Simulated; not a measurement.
```
! title: CaSe (Fm-3m): thermal expansion from first principles
! method: DFT LDA, scalar-relativistic, plane waves, PAW
! program: unnamed code
! settings of one run: cutoff 487.2 eV, 12×12×12 k-mesh, fixed occupations, search for lower states off, highest temperature 800 K, menu sort converge, 4×4×4 q-mesh, PAW set soft 2
! cost: 7 runs, 61 min in all on 4 threads of Arm Neoverse V1, shared host (the runs of this entry)
! notes: The database entry behind the starting cell differs from later determinations by our own check (0.1 to 0.3 % short, probably kX units). The program’s warnings: thermal expansion settings.
! settings of these figures: LDA, 487.2 eV, k 12×12×12, q 4×4×4
! volume expansion coefficient at 298 K: 43.61 1e-6/K
! C_P at 298 K: 24.18 J/mol-atom/K
! entropy at 298 K: 34.55 J/mol-atom/K
! isothermal bulk modulus at 298 K: 53.79 GPa
! Grüneisen parameter at 298 K: 1.466
! volume at 298 K: 24.62 Å³/atom
! principal linear expansion coefficients at 298 K: 14.54, 14.54, 14.54 1e-6/K
CELL_PARAMETERS angstrom
0.00000 2.89565 2.89565
2.89565 0.00000 2.89565
2.89565 2.89565 0.00000
ATOMIC_POSITIONS crystal
Ca 0.00000 0.00000 0.00000
Se 0.50000 0.50000 0.50000
```

[Logs are printed without paths, hosts, clocks, repeated set-up lines and the standing remarks that a program may print on its own settings, such as how far it seeks lower states.]

[Hosts, paths, dates, database ids (printed as entryN), source tags and the programs' standing remarks are cut or masked in the printed files.]

[A step with changed settings may run another functional than the one named; its input shows which.]
